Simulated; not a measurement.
# BaZrO3: valence-band photoemission, part 3 of 3

Aim: the valence spectrum of BaZrO3 from He I to hard X-rays, and which orbitals make each feature.

DFT, PBE, plane-wave PAW, default files, scalar-relativistic (the session's first sound run).

So far. Step 4 (With r²SCAN): At this level the gap is 3.76 eV on the path. Step 5 (With PBEsol): At this level the gap is 3.16 eV on the path.

### Step 7. Other settings (continued)

Maxima picked by a test of local sharpness, so broad peaks and shoulders can be missing; peaks within 0.45 eV of a curve's cut are left out. Valence peaks, by row:

| photon energy (eV) | binding energy (eV) | height (% of the maximum within 13 eV) | main shell | its share (%) |
| --- | --- | --- | --- | --- |
| 21.2 | 3.395 | 49.57 | O 2p | 60.79 |
| 21.2 | 2.195 | 92.86 | O 2p | 69.79 |
| 21.2 | 0.6446 | 100 | O 2p | 95.21 |
| 100 | 25.24 | 9.943 | Zr 4p | 69.18 |
| 100 | 15.59 | 22.5 | O 2s | 96.76 |
| 100 | 10.34 | 13.19 | Ba 5p | 77.74 |
| 100 | 2.145 | 70.29 | O 2p | 96.75 |
| 100 | 0.6446 | 100 | O 2p | 99.21 |
| 1487 | 25.24 | 94.72 | Zr 4p | 82.81 |
| 1487 | 15.64 | 37.37 | O 2s | 86.46 |
| 1487 | 10.34 | 100 | Ba 5p | 96.82 |
| 1487 | 3.445 | 13.38 | Zr 4d | 62.22 |
| 1487 | 2.245 | 20.97 | Zr 4d | 58.27 |
| 1487 | 0.6446 | 13.89 | O 2p | 75.28 |
| 8048 | 25.19 | 71.76 | Zr 4p | 66.26 |
| 8048 | 15.59 | 13.03 | O 2s | 75.65 |
| 8048 | 10.34 | 100 | Ba 5p | 98.92 |
| 9252 | 25.19 | 71.22 | Zr 4p | 63.72 |
| 9252 | 15.59 | 12.31 | O 2s | 74.38 |
| 9252 | 10.34 | 100 | Ba 5p | 98.97 |

Spectra as before, but with a recipe of its own (widths, and in some runs the light), which changes peak heights and what is resolved: Gaussian 0.15 eV, Lorentzian 0.05 eV plus 0.08 times the binding energy, unpolarised light, analyser at 45°, Fermi edge at 300 K; some photon energies differ too.

The two runs compared:

| quantity | this run | base run | difference |
| --- | --- | --- | --- |
| gap on the k-mesh (eV) | 3.2402 | 3.2404 | -2.1e-4 |

The gap on the k-mesh moves by 0.00 eV at most against the base run, and the converged energy is the same to the last digits.

### Step 8. Other settings: scf.convergence.dr2_threshold = 1e-09

This step: DFT, PBE, plane-wave PAW, default files, scalar-relativistic; changed: scf.convergence.dr2_threshold = 1e-09.

Contents of input.yaml:

```yaml
crystal:
  lattice:
    - [4.19134, 0.0, 0.0]
    - [0.0, 4.19134, 0.0]
    - [0.0, 0.0, 4.19134]
  atoms:
    - { symbol: Ba, position: [0.0, 0.0, 0.0] }
    - { symbol: Zr, position: [0.5, 0.5, 0.5] }
    - { symbol: O, position: [0.5, 0.5, 0.0] }
    - { symbol: O, position: [0.5, 0.0, 0.5] }
    - { symbol: O, position: [0.0, 0.5, 0.5] }
kpoints:
  mp_grid: { grid: [6, 6, 6] }
scf:
  occupations: { method: fermi_dirac, width: 0.02 }
  n_extra_bands: 14
  convergence: { dr2_threshold: 1.0e-09 }
hamiltonian:
  xc: pbe
  pseudopotentials: { kind: paw }
output:
  forces: true
  stress: true
  dos:
    projected: true
    de: 0.05
    e_range: [-30, 12]
    nscf_kmesh: { grid: [10, 10, 10] }
```

Launch:

```sh
dft run input.yaml --threads 2 --pin off --max-ram 4096MiB --backend cpu --events-out ev --progress --plain --runs-dir out
```

Elapsed: 4 s, on 2 threads of Arm Neoverse V2, shared host; peak memory 0.37 GiB.

This step gave:

| Quantity | Value |
| --- | --- |
| Fermi energy | 11.46 eV |

This run's widths, added to any smearing of the DOS itself: Gaussian 0.45 eV, Lorentzian 0.2 eV plus 0.05 an eV of depth. Table of intensity by binding energy, zero at the valence-band maximum; values in % of the maximum within 13 eV:

| binding energy (eV) | 21.2 eV | 40.8 eV | 150 eV | 1486.7 eV | 9251.7 eV |
| --- | --- | --- | --- | --- | --- |
| -1 | 2.49 | 2.50 | 2.57 | 0.551 | 0.256 |
| 0 | 28.3 | 29.6 | 29.6 | 2.69 | 0.482 |
| 1 | 83.4 | 85.5 | 85.7 | 8.35 | 1.36 |
| 2 | 95.1 | 83.2 | 83.2 | 13.8 | 2.03 |
| 3 | 62.5 | 49.7 | 50.0 | 11.3 | 2.27 |
| 4 | 16.0 | 12.3 | 12.5 | 3.54 | 1.03 |
| 5 | 2.47 | 2.20 | 2.37 | 1.28 | 0.815 |
| 6 | 1.12 | 1.20 | 1.41 | 1.39 | 1.10 |
| 7 | 0.655 | 0.970 | 1.25 | 1.98 | 1.72 |
| 8 | 0.435 | 1.14 | 1.52 | 3.58 | 3.31 |
| 9 | 0.311 | 2.41 | 3.09 | 10.0 | 9.73 |
| 10 | - | 15.8 | 18.7 | 73.7 | 73.6 |
| 11 | - | 8.20 | 10.0 | 36.5 | 36.0 |
| 12 | - | 1.83 | 3.28 | 7.56 | 6.73 |
| 13 | - | 1.28 | 3.76 | 4.88 | 3.36 |
| 14 | - | 1.97 | 8.37 | 7.25 | 3.38 |
| 15 | - | 7.53 | 38.3 | 27.7 | 9.54 |
| 16 | - | 10.7 | 51.8 | 37.5 | 12.6 |
| 17 | - | 3.14 | 14.3 | 11.2 | 4.38 |
| 18 | - | 1.23 | 4.60 | 4.53 | 2.24 |
| 19 | - | 0.875 | 2.51 | 3.38 | 2.02 |
| 20 | - | 0.863 | 1.87 | 3.49 | 2.36 |
| 21 | - | 1.06 | 1.80 | 4.48 | 3.25 |
| 22 | - | 1.59 | 2.25 | 6.92 | 5.22 |
| 23 | - | 2.99 | 3.80 | 13.3 | 10.3 |
| 24 | - | 7.91 | 9.63 | 36.0 | 28.6 |
| 25 | - | 25.0 | 29.2 | 112 | 86.2 |
| 26 | - | 15.2 | 17.1 | 65.3 | 47.4 |

Spectra as before, but with a recipe of its own (widths, and in some runs the light), which changes peak heights and what is resolved: Gaussian 0.45 eV, Lorentzian 0.2 eV plus 0.05 times the binding energy, unpolarised light, analyser at 54.7°, Fermi edge at 300 K; some photon energies differ too.

Side by side:

| quantity | this run | base run | difference |
| --- | --- | --- | --- |
| gap on the k-mesh (eV) | 3.2403 | 3.2404 | -8.8e-5 |

The gap on the k-mesh moves by 0.00 eV at most against the base run, and the converged energy is the same to the last digits.

### Step 9. Results

```json
{
 "least gap on the mesh and the path": "3.24 eV",
 "strongest listed peak within 13 eV of the zero, at 1486.7 eV": "10.3 eV binding, mostly Ba 5p",
 "strongest listed peak within 13 eV of the zero, at 21.2 eV": "2.2 eV binding, mostly O 2p",
 "Zr 4d centre of the filled part": "-5.50 eV (2.4 states an atom)",
 "PBE (8.2 s on 2 threads)": "gap 3.24 eV, highest Al Kα peak within 13 eV at 10.3 eV (Ba 5p)",
 "spin–orbit (1.7 min on 2 threads)": "gap 3.21 eV, highest Al Kα peak within 13 eV at 9.7 eV (Ba 5p)",
 "r²SCAN (14 s on 2 threads)": "gap 3.76 eV, highest Al Kα peak within 13 eV at 10.6 eV (Ba 5p)",
 "PBEsol (7.9 s on 2 threads)": "gap 3.16 eV, highest Al Kα peak within 13 eV at 10.3 eV (Ba 5p)",
 "coarse-dos (2.6 s on 2 threads)": "gap 3.24 eV on a coarse mesh, an upper bound, highest Al Kα peak within 13 eV at 10.3 eV (Ba 5p)",
 "other settings (4.2 s on 2 threads)": "gap 3.24 eV, highest Al Kα peak within 13 eV at 10.3 eV (Ba 5p)",
 "other settings #2 (4 s on 2 threads)": "gap 3.24 eV, highest Al Kα peak within 13 eV at 10.3 eV (Ba 5p)"
}
```

BaZrO3 is an insulator or semiconductor at the base level (gap 3.24 eV), and its valence spectrum changes with photon energy as the shells' cross sections do. At 21.2 eV the valence spectrum has its highest listed peaks within 8.65 eV at 0.7 eV (O 2p) and 2.2 eV (O 2p). At 1486.7 eV the valence spectrum has its highest listed peak within 13 eV at 10.3 eV (Ba 5p), and the deeper Zr 4p line at 25.2 eV is higher still (without the spin–orbit splitting that a measurement shows). The shell named is the one with most of the intensity, cross sections included, not always the one with most states there. With spin-orbit coupling on, the gap on the path moves from 3.24 to 3.21 eV. With r²SCAN, the gap on the path moves from 3.24 to 3.76 eV. With PBEsol, the gap on the path moves from 3.24 to 3.16 eV. With coarser mesh for the DOS, the gap stays within 0.02 eV. At 21.2 eV the area is led by O 2p (81 %), at 5950 eV by Zr 4p (36 %), a shell that the model's window at 21.2 eV leaves out. These are Kohn–Sham levels; self-energy shifts and satellites are missing. Each run has its own recipe for the spectra (widths, photon energies, in some runs the light), so peak heights and places can differ between runs for that reason too. Semilocal Kohn–Sham gaps are too small as a rule.

[Logs are printed without paths, hosts, clocks, repeated set-up lines and the standing remarks that a program may print on its own settings, such as how far it seeks lower states.]

[Hosts, paths, dates, database ids (printed as entryN), source tags and the programs' standing remarks are cut or masked in the printed files.]

[Maps of the electrostatic potential energy from the program leave out the sawtooth potential of an applied field or a dipole correction, so their vacuum need not be flat; work functions include it.]

[Peak lists hold at most the 14 tallest peaks of each spectrum; further lines can be left out.]
